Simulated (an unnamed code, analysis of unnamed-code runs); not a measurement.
# Ga_i (4-fold void) (+2) in a 54-atom cell of GaN (F-43m), part 2 of 2

One charge state (+2) of a self-interstitial in GaN (F-43m), run in a cell of 54 host atoms with 1 Ga put in.

unnamed code; plane-wave PAW DFT, PBE; relaxation and single points of a defect supercell at fixed charge in a uniform background.

So far: Set-up; Relaxation, PBE.

### 3. Levels and charges at this geometry

Level of this step: plane-wave PAW DFT, PBE; single point of a charged defect supercell on the structure relaxed with PBE; PAW set soft_1 (unnamed code).

Defect states can disperse in a cell of this size, so the energy is taken again at a 2×2×2 shifted mesh, on the relaxed structure. This run also reports how far each state near the gap is spread, and the spin density at the nuclei.

The sampling is now a 2×2×2 shifted mesh.

Contents of qp2_M1.point/input.yaml:

```yaml
crystal:
  checkpoint: "../qp2_M1.relax_smeared.run"
  host: checkpoint
total_charge: 2
basis:
  ecutwfc: 420
  xc_grid: 2
hamiltonian:
  xc: pbe
  pseudopotentials: { kind: paw, paw: { folder: soft_1 } }
kpoints:
  mp_grid: { grid: [2, 2, 2], shift: [0.5, 0.5, 0.5] }
magnetization:
  spin_polarized: true
  initial_magnetization: 1
  spin_locking: { lock_magnetization: hard }
scf:
  occupations: { method: fermi_dirac, width: 0.01 }
  max_iter: 80
output:
  forces: true
  eigenvalues: true
  charged_corrections:
    epsilon: 6.0
    static_epsilon: 10.56
    defect_position: [0.166667, 0.833333, 0.833333]
  eigenstates: { localisation: true }
  populations: true
  efg: {}
  band_densities: [{ bands: [v1, v1] }, { bands: [c1, c1] }]
  write_density: true
  write_potential: true
  volumetric_format: npy
  elf: true
checkpoint:
  read: "../qp2_M1.relax_smeared.run"
  write: "../qp2_M1.point.run"
  compress: false
  write_wavefunctions: false
  write_every: 100000
```

The run is started by

```
> dft run input.yaml --threads 4 --pin off --max-ram 11304MiB --backend cpu --events-out ev --progress --plain --runs-dir out
```

Numbers of over 12 decimals in the logs are rounded to 6 here.

The log of the run:

```text
[...]
Warning: the atoms were moved onto the symmetric positions of the space group found under crystal.symmetry.tolerance 1.0e-5 (fractional; [...]
Warning: at least one further symmetry operation maps every atom of the structure, as the run holds it, onto an atom to within 1.19e-5 (fractional), and is not used: to satisfy it, and what else the atoms miss by up to 2.00e-5, twice [...]
Warning: crystal.symmetry: narrowed to the stabiliser of the k-point mesh — unitary ops 2 → 1; [...]
Warning: checkpoint.read: the run can stay near the saved state's solution: 40 site(s) moved relative to the saved geometry (max |Δs| = 4.449e-6 fractional); [...]
crystal.checkpoint: the structure is that of <dir>, a `relax` run, at its step 6: its result, under pbe at a charge of 2 e; 55 atoms read, 0 with a starting moment; crystal.structure_sha256 for this input is
[...]
Crystal: 55 atoms, lattice volume = 635.339 Å³
Basis set: ecut = 420 eV, 12387 PW (Γ), exchange–correlation on 144×144×144 points (8 copies of the dense FFT grid, shifted against one another)
Bands: 304, of which v1, the nominal top of the filled ones, is band 249 counted from 1 (248 counted from 0)
Symmetry: 1 space group operations
k-points: 4 of 8 (time reversal used)
[...]
Starting moments: Σ|m| = 1 μB on 55 of 55 sites; this step starts from the density that it was given
[...]
SCF iter   9: F=-116332.422157 eV  HF=-116332.422157 eV  |F-HF|=4.01e-8  |Δ(HF+E_count)|=   2.25e-7  Δρ=1.49e-6 (↑1.49e-6 ↓1.42e-6)  dr2=3.49e-8  dr2_m=2.22e-10  M=1.000 μB ∫|m|=1.056 μB  ethr=2.01e-11  ⟨swp⟩=11.4  Hψ=15503  notcnv=0
SCF 1 converged in 9 iterations: F = -116332.422157 eV  dr2 = 3.49e-8
[...]
SCF converged after 9 iterations
Stability checked in part: among states of this total moment the steps that led to this state did not find it unstable. No probe was made; neither looks for a lower state of another moment (fixed_total_moment; see scf.lower_state_search)
Magnetization: 1.0000 μB (249.0000 up, 248.0000 down)
Absolute magnetization: 1.0171 μB (∫|ρ↑−ρ↓|, with the PAW one-centre terms)
[...]
Per-site moments (μB) at R_I (Å): [(0.0025113, 0.778430), (0.014587, 0.778430), (0.00146944, 0.807883), [... 52 left out ...]
Free energy (F): -116332.422157 eV
[...]
Internal energy: -116332.422157 eV  (E = F + TS)
E sigma→0 (E₀):  -116332.422157 eV
Fermi energy:    12.080191 (↑ 12.728683, ↓ 10.568367) eV
[...]
--- Forces (eV/Å), atoms counted from 1 ---
  atom   1  Ga    -0.09321079     0.00079802     0.00080384
  atom   2  N      0.05220865     0.08054153     0.08043335
  [... 2 atoms left out ...]
  atom   5  Ga    -0.01061398     0.10547602    -0.01077118
  atom   6  N      0.32426011    -0.30961454     0.32468218
  [... 7 atoms left out ...]
  atom  14  N      0.32487268     0.32435444    -0.30929191
  [... 3 atoms left out ...]
  atom  18  N     -0.33033638    -0.33004117    -0.33026346
  [... 4 atoms left out ...]
  atom  23  Ga     0.00094867     0.00080996    -0.09309907
  [... 7 atoms left out ...]
  atom  31  Ga     0.00063438    -0.09282679     0.00105190
  [... 3 atoms left out ...]
  atom  35  Ga     0.10585380    -0.01073702    -0.01078854
  atom  36  N     -0.30950102     0.32449062     0.32427255
  [... 18 atoms left out ...]
  atom  55  Ga    -0.00745682    -0.00741585    -0.00741526
  max |Σ_I F_I| component: 3.58e-6 eV/Å
--- PAW observables at the nuclei: V_zz in 10²¹ V/m², potentials from the cell's mean, atoms counted from 1 ---
  atom   1  Ga V_zz =   -12.067657   η = 0.6921   by run symmetry: allowed
            electrostatic potential = -4134.172987 V   contact ρ = 191518.597575 e/Å³   contact ρ_s (e/Å³): all electrons +0.766284, valence +0.761528
  [... 6 lines on atoms farther from the defect left out ...]
  atom   5  Ga V_zz =   -12.100448   η = 0.6939   by run symmetry: allowed
[...]
atom   6  N  V_zz =    +1.703641   η = 0.0427   by run symmetry: allowed
[...]
atom  14  N  V_zz =    +1.703858   η = 0.0428   by run symmetry: allowed
[...]
atom  18  N  V_zz =    +1.901877   η = 0.0003   by run symmetry: allowed
[...]
atom  23  Ga V_zz =   -12.068524   η = 0.6920   by run symmetry: allowed
[...]
atom  31  Ga V_zz =   -12.067221   η = 0.6920   by run symmetry: allowed
[...]
atom  35  Ga V_zz =   -12.102216   η = 0.6938   by run symmetry: allowed
[...]
atom  36  N  V_zz =    +1.704091   η = 0.0428   by run symmetry: allowed
[...]
atom  55  Ga V_zz =    +0.097391   η = 0.0221   by run symmetry: allowed
[...]
--- Charged-cell corrections in eV (Makov–Payne, q = +2.000 e, ε = 6.000 of the electrons, 10.560 with the ions) ---
[...]
E_corr1          = +1.612631  (monopole, q²α_M/2εL)
  F Makov-Payne    = n/a  (the rows are of the electrons' constant alone; dft place-levels tells what screens the charge)
[...]
--- Band table (eV; the first three rows and the last of 8) ---
[...]
[... further k-points left out ...]
--- Löwdin populations: 55 sites ---
  site symbol       q [e]    m [muB]
     0     Ga     12.1867     0.0143
     1      N      5.7353     0.0177
  [... 2 atoms left out ...]
     4     Ga     12.1858     0.0142
     5      N      5.7337     0.0462
  [... 7 atoms left out ...]
    13      N      5.7337     0.0462
  [... 3 atoms left out ...]
    17      N      5.7343     0.0493
  [... 4 atoms left out ...]
    22     Ga     12.1867     0.0143
  [... 7 atoms left out ...]
    30     Ga     12.1867     0.0143
  [... 3 atoms left out ...]
    34     Ga     12.1858     0.0142
    35      N      5.7337     0.0462
  [... 18 atoms left out ...]
    54     Ga     12.2456     0.0411
  spilling = 0.001497 (of n_electrons = 497.000000)
--- Band densities, each state counted as filled ---
  window                                       electrons  max residual (eV)  cut levels
  bands: [v1, v1]                    1.000000 + 1.000000             1.6e-4           0
  bands: [c1, c1]                    1.000000 + 1.000000             2.2e-4           0
```

It took 3 min on 4 threads of Arm Neoverse V1, shared host; peak memory 4 GiB.

Under PBE at a 2×2×2 shifted mesh the largest force component on this structure is 0.33 eV/Å, so it isn't at rest in these settings.

States next to the filling edge at the first k-point, on the run's own zero (eigenstates.tsv). The participation number counts the atoms that a state is spread over, of 55; bands count from 0.

```tsv
spin	band	energy (eV)	occupation	participation	largest share on	share
down	242	8.808	1.00	27.8	N20	0.08
down	243	8.844	1.00	29.7	N12	0.05
down	244	9.049	1.00	35.3	N46	0.05
down	245	9.049	1.00	35.3	N46	0.05
down	246	9.482	1.00	31.3	N40	0.06
down	247	9.482	1.00	31.3	N28	0.06
down	248	11.648	0.00	49.1	N6	0.03
down	249	13.044	0.00	29.1	Ga55	0.10
down	250	13.413	0.00	32.3	N18	0.09
down	251	13.450	0.00	40.4	Ga31	0.05
down	252	13.450	0.00	40.4	Ga1	0.06
up	243	8.819	1.00	29.5	N12	0.05
up	244	9.022	1.00	35.1	N46	0.05
up	245	9.022	1.00	35.1	N46	0.05
up	246	9.456	1.00	31.0	N40	0.06
up	247	9.456	1.00	31.0	N28	0.06
up	248	11.582	1.00	48.0	N6	0.04
up	249	12.980	0.00	29.6	Ga55	0.10
up	250	13.345	0.00	31.0	N18	0.10
up	251	13.374	0.00	39.6	Ga31	0.05
up	252	13.374	0.00	39.6	Ga1	0.06
up	253	13.609	0.00	41.6	Ga17	0.07
```

Valence electrons by atom (Löwdin), nearest atoms first, with the excess over far atoms of the same element, which can also hold differences between inequivalent host sites (the log counts sites from 0):

```tsv
atom	distance from the centre (Å)	electrons	excess
Ga55	0.00	12.246	0.047
N6	1.92	5.734	0.002
N36	1.92	5.734	0.002
N18	1.92	5.734	0.003
N14	1.93	5.734	0.002
Ga23	2.51	12.187	-0.012
Ga5	2.51	12.186	-0.013
Ga35	2.51	12.186	-0.013
```

The atoms' spheres hold 0.57 of the 1 μB, none over 0.04 μB.

Contact couplings A = (2/3) μ0 ge μB gN μN ρs / (2S h), for each element's most abundant magnetic isotope:

```tsv
atom	isotope	distance from the centre (Å)	contact spin density (e/Å³)	A (MHz)
Ga55	69Ga	0.00	3.32	529.3
Ga17	69Ga	3.99	2.16	344.5
Ga15	69Ga	3.99	1.88	300.3
Ga53	69Ga	3.99	1.88	300.3
Ga11	69Ga	3.98	1.88	300.2
Ga35	69Ga	2.51	0.817	130.2
Ga5	69Ga	2.51	0.817	130.2
Ga13	69Ga	2.51	0.817	130.2
Ga23	69Ga	2.51	0.766	122.2
Ga31	69Ga	2.51	0.766	122.2
```

Spin density in the ac plane at fractional y = 0.833, through the centre, with atoms of Ga within 0.45 Å of it.

Ten even steps from '0' (-2.89 × 1e-2 e/Å³) to '9' (1.12 × 1e-2 e/Å³), each cell a mean:
```
777777887777777777777777788
888788888777777777777777788
899778987777777777777777778
788604887777777777777777777
777754877777777777777777777
898789877897777777777777777
799779987898777777777777777
778778887788777887777777887
777777888777777888777777888
877777788777777888777777788
777777777777777777777777777
777777777777777777777777777
777777777777777777777777777
777777777777777777777777777
777777777777777777777777777
777777777777777777777777777
777777777777777777777777888
877777777777777777777777888
877777777777777777777777788
777777777777777777777777777
777777777777777777777777777
787777777777777777777777777
899777777777777777777777777
789877777777777777777777777
```
Columns run along a (9.6 Å), rows up along c (9.6 Å). Atoms in or near the plane, at fractional coordinates: Ga at (0.17, 0.83).

Electrostatic potential energy in the ac plane at fractional y = 0.833, through the centre, with atoms of Ga within 0.45 Å of it. With pseudopotentials it is smooth inside the atoms' cores, unlike the true potential.

Values in eV, 13 rows by 16 columns, each cell a mean:
```
 8  3  4  8 11 12 12 13 12 11 11 12 12 13 12 11
 7  5 13  7  7 12 13 14 14 13 12 13 14 14 13 12
 8  3 11 13  3  8 10 13 14 14 11  9 13 14 14 12
 4  0  5  3  4  5  0 10 13 13 11  1  6 13 13 12
12 10 12 11 10 11 11 11 12 11 11 11 11 12 11 11
12 13 14 13 12 12 13 14 13 12 11 12 14 14 12 11
11 13 14 14 13 12 12 14 14 13 12 12 13 14 14 12
 4  5 13 13 13  7  3 11 13 13 10  2  8 13 13 12
10  6 11 12 11 11  6  9 12 11 12  8  8 12 11 12
12 13 13 12 11 11 13 13 13 11 11 13 13 13 12 11
12 13 14 14 13 12 13 14 14 13 12 12 14 14 13 12
 6  9 13 14 13  8  6 12 14 13 10  5 11 14 14 12
 6  1 11 12 12 10  3  8 12 12 11  4  6 12 12 12
```
Columns run along a (9.6 Å; values clipped at the 3rd and 97th percentile), rows up along c (9.6 Å). Atoms in or near the plane, at fractional coordinates: Ga at (0.17, 0.83).

Valence density in the ac plane at fractional y = 0.833, through the centre, with atoms of Ga within 0.45 Å of it. It is the smooth field of the valence electrons, not physical close to the nuclei.

Ten steps, logarithmic in the rise over the least value, from '0' (0 e/Å³) to '9' (34 e/Å³), each cell a mean:
```
012210000011110000011100000
012221000000000000000000000
013664100000000000000000000
113798411000000000000000000
122488521110000001111000001
232234322232100001222100001
233211111233100001233200001
122210001122210000122210000
011110000011100000011110000
000000000000000000000000000
000000000000000000000000000
000000000000000000000000000
111000001110000001111000001
222100001222100001222100001
233210001233210001233200001
122210000122210000122210000
011110000011110000011110000
000000000000000000000000000
000000000000000000000000000
000000000000000000000000000
110000001111000001111000001
222100001232100001232100001
233200001233210001233200001
122210000122210000122210000
```
Columns run along a (9.6 Å), rows up along c (9.6 Å). Atoms in or near the plane, at fractional coordinates: Ga at (0.17, 0.83).

From the caveats of place-levels on the PBE run of this state at a 2×2×2 shifted mesh, each cut to its opening words:

- charge +2 (1 μB): it parts from the run at its places by a charge that spreads by about 2.5 Å along one vector (1.4 Å or more is wide), by its potential at epsilon 6, taken for [...]
- charge +2 (1 μB): a band-filling correction moves a carrier to the host's band edge, which changes its energy by -0.193 eV
- charge +2 (1 μB): its alignment with the host at atomic sites is doubtful: the mean over the far sites moves by -0.0658 eV from their farther parts to their nearer, more than [...]
- charge +2 (1 μB): the host's ions (past the first shell or, of a walk that freed a part, those that it held) aren't shown at rest: they stand up to 0.047 Å off their sites, 1.59 [...]
- charge +2 (1 μB): its moments are held at its close (magnetization.spin_locking), by a field of 0.433 eV a Bohr magneton, and its energy and levels are of the state that this [...]

### 4. Summary of results

- charge: +2
- total moment: 1.00 μB, locked in the input
- energy gained in the first finished relaxation of this state as set up: 5.61 eV, from the start as set up
- largest displacement from the places given at the start: 0.23 Å
- neighbours of Ga55: N 1.92, N 1.92, N 1.92, N 1.92, Ga 2.51, Ga 2.51, Ga 2.51, Ga 2.51, Ga 2.51, Ga 2.51 Å
- states at the filling edge: highest filled above lowest empty

**Reading.** At charge +2 the cell relaxes by 5.61 eV from its start (a figure that depends in part on that start) in its first finished relaxation; after the last one (PBE) atoms stand up to 0.23 Å from the places given at the start. place-levels (PBE) holds charge +2 at 1 μB, and puts (+3/+2) at 1.54 eV (with band filling) above the valence top, with a gap of 1.54 eV. The energy fell by 5.609 eV from the randomly displaced start; against the sites as typed, Ga35 ends farthest off, by 0.23 Å, once the mean shift is taken out. Against a neutral run at the same places, place-levels reads the difference in charge as wide (2.50 Å where it is widest against the cell, wide from 1.36 Å); the carrier so read can be that of either run. Under PBE at a 2×2×2 shifted mesh, the highest filled level lies above the lowest empty one, over k-points or spin channels, under a smearing of 0.01 eV. Under PBE at a 2×2×2 shifted mesh, the place-levels run that reads this state adds a band-filling term of -0.19 eV, which it does where it finds carriers beyond a band edge of the host. Under PBE the spin or a carrier reads as spread out; as far as it is, those hyperfine couplings shrink as the cell grows and aren't those of a centre alone. What this leaves open: PBE makes the gap too small and tends to spread out bound carriers; force components of up to 0.33 eV/Å remain in a run at the final settings.

[Logs are printed without paths, hosts, clocks, repeated set-up lines and the standing remarks that a program may print on its own settings, such as how far it seeks lower states.]

[Hosts, paths, dates, database ids (printed as entryN), source tags and the programs' standing remarks are cut or masked in the printed files.]

[A defect's name tells the site on which it was built; relaxed atoms can leave that site.]

[For some hosts the program warned that the k-mesh of the response run may be too coarse for force constants and the static dielectric constant; such warnings are not shown here.]
